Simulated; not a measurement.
## ZrO2 (P4_2/nmc): pressure against volume, fitted and tested on a withheld row

System: ZrO2 (P4_2/nmc), 4 O and 2 Zr in the cell. From the study “Phonons of ZrO2 (P4_2/nmc) against volume”.

Method: DFT PBE, scalar-relativistic, plane waves, PAW; PAW set soft_1. Settings shared by all rows: cutoff 420 eV. Only the zone centre was solved, so an instability at another wavevector cannot show here.

Each row is one cell with its response, relaxed at fixed volume as far as symmetry leaves anything free; energies are extrapolated to zero smearing, and E0 is that at rest; the axis is the Cartesian z axis of the cell; shape and atoms are relaxed in each cell where symmetry leaves them free.

Computed values, one withheld:

| volume (Å³/atom) | pressure (GPa) |
| --- | --- |
| 10.391 | 22.45 |
| 10.622 | 16.72 |
| 10.853 | 11.68 |
| 11.084 | 7.24 |
| 11.315 | 3.37 |
| 11.431 | 1.63 |
| 11.546 | 0.01 |
| 11.777 | ? |
| 12.008 | -5.38 |
| 12.239 | -7.47 |

Q: What pressure should the row at volume = 11.777 Å³/atom hold? Fit a suitable law to the other rows.

**Law.** The bulk modulus is B = −dP/d ln V, and it changes with volume, so the pressure is fitted as a parabola in u = ln(V/11.431). In symbols, P = c0 + c1 u + c2 u², with pressure in GPa.

**Fit.** Least squares on 9 rows gives c0 = 1.5967, c1 = -168.008 and c2 = 524.765.

| volume (Å³/atom) | u | computed | fit | computed − fit |
| --- | --- | --- | --- | --- |
| 10.391 | -0.095389 | 22.45 | 22.398 | 0.052 |
| 10.622 | -0.073402 | 16.72 | 16.756 | -0.036 |
| 10.853 | -0.051887 | 11.68 | 11.727 | -0.047 |
| 11.084 | -0.030826 | 7.24 | 7.274 | -0.034 |
| 11.315 | -0.0102 | 3.37 | 3.365 | 0.005 |
| 11.431 | 0 | 1.63 | 1.597 | 0.033 |
| 11.546 | 0.01001 | 0.01 | -0.032 | 0.042 |
| 12.008 | 0.049244 | -5.38 | -5.404 | 0.024 |
| 12.239 | 0.068299 | -7.47 | -7.430 | -0.040 |

At V = 11.431, where u = 0, the slope gives B = −dP/d ln V = 168 GPa. The fit crosses zero pressure at u = 0.0098, V = 11.54 Å³/atom.

**Prediction.** At volume = 11.777 Å³/atom, u = 0.02982, so the law predicts -2.947 GPa. The computed value is -2.90 GPa, 0.047 above the prediction. The row lies between fitted rows, so this is an interpolation. The miss is about equal to the rms residual of the fit, 0.037.

Wall times in the study that this comes from, which may hold more runs than are used here (PBE, ZrO2, 6 atoms, cutoff 420 eV), all on 4 threads of Arm Neoverse V1, shared host:

| run | k-mesh | runs | wall time |
| --- | --- | --- | --- |
| cell relaxation | 6×6×6 | 1 | 14 s |
| cell relaxation | 8×8×6 | 10 | 4.5 to 21 s each |
| DFPT phonons and Raman tensors | 8×8×6 | 1 | 5.1 min |
| DFPT phonons | 8×8×6 | 9 | 1.7 to 2.3 min each |

[Hosts, paths, dates, database ids (printed as entryN), source tags and the programs' standing remarks are cut or masked in the printed files.]
